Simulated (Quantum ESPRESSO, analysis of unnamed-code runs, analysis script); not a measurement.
**O_i in Al2O3 (R-3c): levels and formation energies (Quantum ESPRESSO)**

Aim: transition levels and formation energies of O_i in Al2O3 (R-3c), from a cell of 80 host atoms with 1 O put in.

Calculated with Quantum ESPRESSO 7.5; Quantum ESPRESSO plane-wave DFT, PBEsol, GBRV 1.5 PBEsol potentials.

**1. The structure**

The cell holds 81 atoms: 32 Al and 49 O. Its edges and angles: a = 10.292 Å, b = 10.292 Å, c = 10.292 Å, α = 55.4°, β = 55.4°, γ = 55.4°. It derives from Al2O3 (space group R-3c). Nearest the centre at fractional (0.275, 0.255, 0.230): O81 at 0.00 Å, Al1 at 1.86 Å, O8 at 1.86 Å, O6 at 1.86 Å, O10 at 1.86 Å, Al4 at 2.02 Å, O5 at 2.13 Å, O7 at 2.13 Å.

As a file:

```xyz
81
Lattice="4.7800 2.7597 8.6863 -4.7800 2.7597 8.6863 0.0000 -5.5194 8.6863" Properties=species:S:1:pos:R:3 pbc="T T T"
Al    0.0000    0.0000    8.4418
Al    0.0000    0.0000   11.1023
Al    0.0000    0.0000    1.9271
Al    0.0000    0.0000    4.5876
O     0.9281   -1.3799    5.4289
O     1.6590    0.1138    7.6005
O    -1.6590   -0.1138    5.4289
O     0.7310    1.4937    5.4289
O    -0.7310   -1.4937    7.6005
O    -0.9281    1.3799    7.6005
Al    0.0000   -2.7597   12.7850
Al    0.0000   -2.7597   15.4455
Al    0.0000   -2.7597    6.2703
Al    0.0000   -2.7597    8.9307
O     0.9281   -4.1396    9.7721
O     1.6590   -2.6459   11.9436
O    -1.6590   -2.8735    9.7721
O     0.7310   -1.2661    9.7721
O    -0.7310   -4.2534   11.9436
O    -0.9281   -1.3799   11.9436
Al   -2.3900    1.3799   12.7850
Al   -2.3900    1.3799   15.4455
Al   -2.3900    1.3799    6.2703
Al   -2.3900    1.3799    8.9307
O    -1.4619    0.0000    9.7721
O    -0.7310    1.4937   11.9436
O    -4.0490    1.2661    9.7721
O    -1.6590    2.8735    9.7721
O    -3.1210   -0.1138   11.9436
O    -3.3181    2.7597   11.9436
Al   -2.3900   -1.3799   17.1281
Al   -2.3900   -1.3799   19.7886
Al   -2.3900   -1.3799   10.6134
Al   -2.3900   -1.3799   13.2739
O    -1.4619   -2.7597   14.1152
O    -0.7310   -1.2661   16.2868
O    -4.0490   -1.4937   14.1152
O    -1.6590    0.1138   14.1152
O    -3.1210   -2.8735   16.2868
O    -3.3181    0.0000   16.2868
Al    2.3900    1.3799   12.7850
Al    2.3900    1.3799   15.4455
Al    2.3900    1.3799    6.2703
Al    2.3900    1.3799    8.9307
O     3.3181    0.0000    9.7721
O     4.0490    1.4937   11.9436
O     0.7310    1.2661    9.7721
O     3.1210    2.8735    9.7721
O     1.6590   -0.1138   11.9436
O     1.4619    2.7597   11.9436
Al    2.3900   -1.3799   17.1281
Al    2.3900   -1.3799   19.7886
Al    2.3900   -1.3799   10.6134
Al    2.3900   -1.3799   13.2739
O     3.3181   -2.7597   14.1152
O     4.0490   -1.2661   16.2868
O     0.7310   -1.4937   14.1152
O     3.1210    0.1138   14.1152
O     1.6590   -2.8735   16.2868
O     1.4619    0.0000   16.2868
Al    0.0000    2.7597   17.1281
Al    0.0000    2.7597   19.7886
Al    0.0000    2.7597   10.6134
Al    0.0000    2.7597   13.2739
O     0.9281    1.3799   14.1152
O     1.6590    2.8735   16.2868
O    -1.6590    2.6459   14.1152
O     0.7310    4.2534   14.1152
O    -0.7310    1.2661   16.2868
O    -0.9281    4.1396   16.2868
Al    0.0000    0.0000   21.4713
Al    0.0000    0.0000   24.1317
Al    0.0000    0.0000   14.9565
Al    0.0000    0.0000   17.6170
O     0.9281   -1.3799   18.4584
O     1.6590    0.1138   20.6299
O    -1.6590   -0.1138   18.4584
O     0.7310    1.4937   18.4584
O    -0.7310   -1.4937   20.6299
O    -0.9281    1.3799   20.6299
O     0.0954    0.1946    6.5974
```

Known beforehand: the electronic dielectric constant, (3.30, 3.30, 3.26) along x, y and z, and the static one, (9.71, 9.71, 11.85) along x, y and z, from a response run on this crystal (DFPT, PBEsol, ph.x of Quantum ESPRESSO) at that run's own cell.

The cell's shortest repeat is 9.6 Å.

**2. Quantum ESPRESSO: the charge states**

Each charge needs its own total energy at its own relaxed structure. These runs start from structures relaxed at a lower cutoff in the same cell. A uniform background keeps charged cells neutral.

Method: Quantum ESPRESSO plane-wave DFT, PBEsol, GBRV 1.5 PBEsol potentials. One state in full; the table below says how the others differ.

Contents of pw.in:

```
&CONTROL
  calculation = 'relax'
  prefix = 'pwscf'
  outdir = './tmp'
  pseudo_dir = './pseudo'
  tprnfor = .true.
  disk_io = 'low'
  nstep = 70
  forc_conv_thr = 0.00097
  etot_conv_thr = 0.0001
/
&SYSTEM
  ibrav = 0
  nat = 81
  ntyp = 2
  ecutwfc = 40
  ecutrho = 324
  nbnd = 200
  occupations = 'smearing'
  smearing = 'fd'
  degauss = 0.00073499
  tot_charge = -2
  nosym = .true.
/
&ELECTRONS
  conv_thr = 8d-08
  electron_maxstep = 100
  mixing_beta = 0.5
/
&IONS
  ion_dynamics = 'bfgs'
/
ATOMIC_SPECIES
Al    26.9815 al_pbesol_v1.uspp.F.UPF
O     15.9990 o_pbesol_v1.2.uspp.F.UPF
CELL_PARAMETERS angstrom
   4.7799813494    2.7597235716    8.6862846280
  -4.7799813494    2.7597235716    8.6862846280
   0.0000000000   -5.5194471434    8.6862846280
ATOMIC_POSITIONS angstrom
Al     0.0536537622    0.1022132922    8.1837253144
Al    -0.0104135666    0.0007761101   11.0239778626
[... 1 atom line left out ...]
Al     0.0490996708    0.0851062115    4.7643245345
O      0.9534929101   -1.4330116541    5.4397913851
O      1.8572730182   -0.0777943080    7.8322468009
O     -1.7260565460   -0.1203809202    5.4474916590
O      1.3320548467    1.4700102136    4.4962878171
O     -0.7441429118   -1.4771625283    7.5850748080
O     -1.1669944151    1.4736739792    7.8095399266
[... 1 atom line left out ...]
Al    -0.0748454760   -2.8395137564   15.5533675271
[... 10 atom lines left out ...]
Al    -2.4484896919    1.3716795285    6.3625916078
[... 19 atom lines left out ...]
Al     2.2597905113    1.3609002213    6.1220178709
[... 37 atom lines left out ...]
O      0.4204078416    0.9373917332    6.3929431795
K_POINTS crystal
1
0.25 0.25 0.25 1.0
```

Contents of pp_potential.in:

```
&INPUTPP
  prefix = 'pwscf'
  outdir = './tmp'
  filplot = 'potential.dat'
  plot_num = 11
/
&PLOT
  nfile = 1
  filepp(1) = 'potential.dat'
  iflag = 3
  output_format = 6
  fileout = 'potential.cube'
/
```

Command:

```bash
$ OMP_NUM_THREADS=1 mpirun -n 4 pw.x -in pw.in > pw.out
$ OMP_NUM_THREADS=1 mpirun -n 4 pp.x -in pp_potential.in > pp_potential.out
```

The log of the run:

```text
[shortened: banners, details of potentials and solvers, and blank lines are left out]
     one sub-group per band group will be used
     scalapack distributed-memory algorithm (size of sub-group:  2*  2 procs)
     bravais-lattice index     =            0
     lattice parameter (alat)  =      19.4482  a.u.
     unit-cell volume          =    4639.5269 (a.u.)^3
     number of atoms/cell      =           81
     number of atomic types    =            2
     number of electrons       =       392.00
     number of Kohn-Sham states=          200
     kinetic-energy cutoff     =      40.0000  Ry
     charge density cutoff     =     324.0000  Ry
     scf convergence threshold =      8.0E-08
     mixing beta               =       0.5000
     number of iterations used =            8  plain     mixing
     energy convergence thresh.=      1.0E-04
     force convergence thresh. =      9.7E-04
     Exchange-correlation= SLA  PW   PSX  PSC
                           (   1   4  10   8   0   0   0)
     nstep                     =           70
     crystal axes: (cart. coord. in units of alat)
               a(1) = (   0.464457   0.268155   0.844022 )
               a(2) = (  -0.464457   0.268155   0.844022 )
               a(3) = (   0.000000  -0.536309   0.844022 )
     PseudoPot. # 1 for Al read from file:
     al_pbesol_v1.uspp.F.UPF
     Pseudo is Ultrasoft + core correction, Zval =  3.0
[...]
PseudoPot. # 2 for O  read from file:
     o_pbesol_v1.2.uspp.F.UPF
     Pseudo is Ultrasoft + core correction, Zval =  6.0
[...]
atomic species   valence    mass     pseudopotential
[...]
k = 0.0000 0.0000 0.2962 ( 19818 PWs)   bands (ev):
   -11.5354 -11.0135 -10.5869 -10.5761 -10.5182 -10.4844 -10.4581 -10.3878
[...]
the Fermi energy is     9.4782 ev
!    total energy              =   -1801.55125738 Ry
     estimated scf accuracy    <       0.00000005 Ry
[...]
convergence has been achieved in  10 iterations
     Forces acting on atoms (cartesian axes, Ry/au):
     atom    1 type  1   force =     0.00021163    0.00024231   -0.00053219
[...]
Total force =     0.012043     Total SCF correction =     0.000101
[...]
number of scf cycles    =   1
     number of bfgs steps    =   0
     energy             new  =   -1801.5512573820 Ry
     new trust radius        =       0.0028455846 bohr
[...]
ATOMIC_POSITIONS (angstrom)
Al               0.0537657512        0.1023415173        8.1834436921
[...]
Self-consistent Calculation
[...]
k = 0.0000 0.0000 0.2962 ( 19818 PWs)   bands (ev):
   -11.5345 -11.0124 -10.5852 -10.5757 -10.5164 -10.4830 -10.4560 -10.3860
[...]
the Fermi energy is     9.4743 ev
!    total energy              =   -1801.55143328 Ry
[...]
convergence has been achieved in   6 iterations
     Forces acting on atoms (cartesian axes, Ry/au):
     atom    1 type  1   force =     0.00045432    0.00014246   -0.00060281
[...]
Total force =     0.004081     Total SCF correction =     0.000023
[...]
bfgs converged in   3 scf cycles and   2 bfgs steps
[...]
End of BFGS Geometry Optimization
     Final energy             =   -1801.5514332787 Ry
[...]
ATOMIC_POSITIONS (angstrom)
Al               0.0541197593        0.1024867560        8.1828313591
[...]
JOB DONE.
```

It took 3.3 min on 4 MPI ranks of Arm Neoverse V1, shared host; peak memory 2.4 GiB; 13 min of CPU time.

The runs, on 4 MPI ranks of Arm Neoverse V1, shared host:

| charge | moment held (μB) | k-points | occupations | outcome | force calls | largest force component (eV/Å) | time |
| --- | --- | --- | --- | --- | --- | --- | --- |
| −2 | no spin | one point at (¼, ¼, ¼) | 0.01 eV wide | converged | 3 | 0.024 | 3.3 min |
| 0 | no spin | one point at (¼, ¼, ¼) | fixed | converged | 4 | 0.015 | 4.3 min |
| −1 | 1 | one point at (¼, ¼, ¼) | fixed | converged | 5 | 0.020 | 11 min |
| +1 | 1 | one point at (¼, ¼, ¼) | fixed | converged | 4 | 0.012 | 9.1 min |

**3. Corrections and levels**

A charged cell interacts with its periodic copies and the background. The energy of a point charge, screened by the host's static dielectric constant, removes the leading part. The potential at far atoms (Gaussian weight of 0.7 Å), less the host's and less the model's, gives a shift, which enters times the charge.

The host is the defect-free supercell at the same k-points; band edges come from the unit cell, dense mesh. Chemical potentials: Al (fcc) and O (O2 molecule), in the same program.

Quantum ESPRESSO, by state, in eV:

| charge | moment (μB) | energy over the host, electrons at the valence top | point-charge term | shift at far sites | its spread | correction |
| --- | --- | --- | --- | --- | --- | --- |
| −2 | 0 | -427.176 | 0.908 | 0.227 | 0.217 | 0.454 |
| 0 | 0 | -432.920 | 0.000 | 0.115 | 0.055 | 0.000 |
| −1 | 1 | -429.603 | 0.227 | 0.163 | 0.077 | 0.064 |
| +1 | 1 | -433.565 | 0.227 | 0.066 | 0.088 | 0.293 |

Potentials at atomic sites for charge −2, some of the atoms:

| atom | distance from the model charge, at the starting site (Å) | potential less the host's (eV) | point-charge model (eV) |
| --- | --- | --- | --- |
| Al1 | 1.589 | 0.351 | 0.977 |
| O5 | 2.174 | 0.113 | 0.400 |
| Al23 | 2.813 | 0.074 | 0.119 |
| O35 | 3.134 | 0.323 | 0.046 |
| Al44 | 3.468 | 0.107 | 0.001 |
| Al11 | 3.646 | 0.063 | -0.024 |
| O30 | 3.833 | 0.312 | -0.032 |
| O39 | 4.269 | 0.476 | -0.110 |
| O65 | 4.437 | 0.044 | -0.121 |
| Al32 | 4.595 | 0.348 | -0.125 |
| Al63 | 4.780 | 0.111 | -0.138 |
| Al51 | 4.911 | -0.052 | -0.139 |
| Al54 | 5.037 | 0.077 | -0.145 |
| O75 | 5.139 | -0.001 | -0.174 |
| O77 | 5.305 | 0.609 | -0.178 |
| O15 | 5.461 | 0.458 | -0.145 |

Levels between the charges obtained, the lowest state of each, in eV from the valence top:

| level | corrected | uncorrected |
| --- | --- | --- |
| (+1/0) | 0.352 | 0.645 |
| (0/−1) | 3.381 | 3.317 |
| (−1/−2) | 2.817 | 2.427 |

Limit set by the element alone; other compounds of these elements are not counted. Chemical potentials from the elements' reference states: Al 0.00 eV, O -5.17 eV. Formation energies (Al-rich), with the Fermi level at the valence top and at the conduction bottom (gap 5.99 eV):

| charge | at valence top (eV) | at conduction bottom (eV) | correction included (eV) |
| --- | --- | --- | --- |
| +1 | 8.35 | 14.33 | 0.29 |
| 0 | 8.70 | 8.70 | 0.00 |
| −1 | 12.08 | 6.09 | 0.06 |
| −2 | 14.90 | 2.92 | 0.45 |

```tsv
Fermi level (eV)	lowest formation energy (eV)
0.00	8.35
0.54	8.70
1.09	8.70
1.63	8.70
2.18	8.70
2.72	8.70
3.27	8.36
3.81	7.27
4.36	6.18
4.90	5.10
5.44	4.01
5.99	2.92
```

Limit set by the element alone; other compounds of these elements are not counted. Chemical potentials from the elements' reference states: O 0.00 eV, Al -7.75 eV. Formation energies (O-rich), with the Fermi level at the valence top and at the conduction bottom (gap 5.99 eV):

| charge | at valence top (eV) | at conduction bottom (eV) | correction included (eV) |
| --- | --- | --- | --- |
| +1 | 3.18 | 9.17 | 0.29 |
| 0 | 3.53 | 3.53 | 0.00 |
| −1 | 6.91 | 0.92 | 0.06 |
| −2 | 9.73 | -2.25 | 0.45 |

(Fermi level (eV), lowest formation energy (eV)): (0.00, 3.18), (0.54, 3.53), (1.09, 3.53), (1.63, 3.53), (2.18, 3.53), (2.72, 3.53), (3.27, 3.19), (3.81, 2.10), (4.36, 1.01), (4.90, -0.07), (5.44, -1.16), (5.99, -2.25)

**4. Outcome**

* gap of the host: 5.99 eV
* level (plus 1/0): 0.35 eV above the valence top
* level (0/minus 2): 3.10 eV above the valence top
* formation energy at charge plus 1, Fermi level at the valence top, the exchanged atoms from their elements: 3.18 eV
* formation energy at charge 0, Fermi level at the valence top, the exchanged atoms from their elements: 3.53 eV
* formation energy at charge minus 1, Fermi level at the valence top, the exchanged atoms from their elements: 6.91 eV
* formation energy at charge minus 2, Fermi level at the valence top, the exchanged atoms from their elements: 9.73 eV

With Quantum ESPRESSO, O_i has (+1/0) at 0.35 and (0/−2) at 3.10 eV above the valence top, in a gap of 5.99 eV (charges −2 to +1 were run). The largest correction, 0.454 eV at charge −2, is 0.908 eV from the point charge and -0.455 eV from the shift. The step into charge −1 lies higher than the step out of it, so by these energies that charge is never the lowest (negative-U order). The largest move off an ideal site is 1.0 Å at charge −1 and 1.2 Å at +1; each charge was relaxed from one start, so a lower structure may have been missed. The added atom ends up to 1.1 Å from its starting site, where the model charge stands; other sites weren't tried, so a charge may sit in a place that isn't its lowest. The potential shift scatters over the far sites; times the charge that is up to 0.43 eV, a measure of how far the corrections hold. Under O-rich conditions the lowest formation energy of the charges run is negative for Fermi levels from 4.87 to 5.99 eV. The elemental reference is the O2 molecule, taken at 0 K, with no correction of the binding and no zero-point energy. What this leaves open: one k-point off the zone centre stands for the whole zone; PBEsol makes the gap too small and tends to spread out bound carriers.

[Logs are printed without paths, hosts, clocks, repeated set-up lines and the standing remarks that a program may print on its own settings, such as how far it seeks lower states.]

[Hosts, paths, dates, database ids (printed as entryN), source tags and the programs' standing remarks are cut or masked in the printed files.]

[Where a table of states has a column of steps, it counts the stored structures, which are thinned; the runs took as many ionic steps or more.]

[For some hosts the program warned that the k-mesh of the response run may be too coarse for force constants and the static dielectric constant; such warnings are not shown here.]
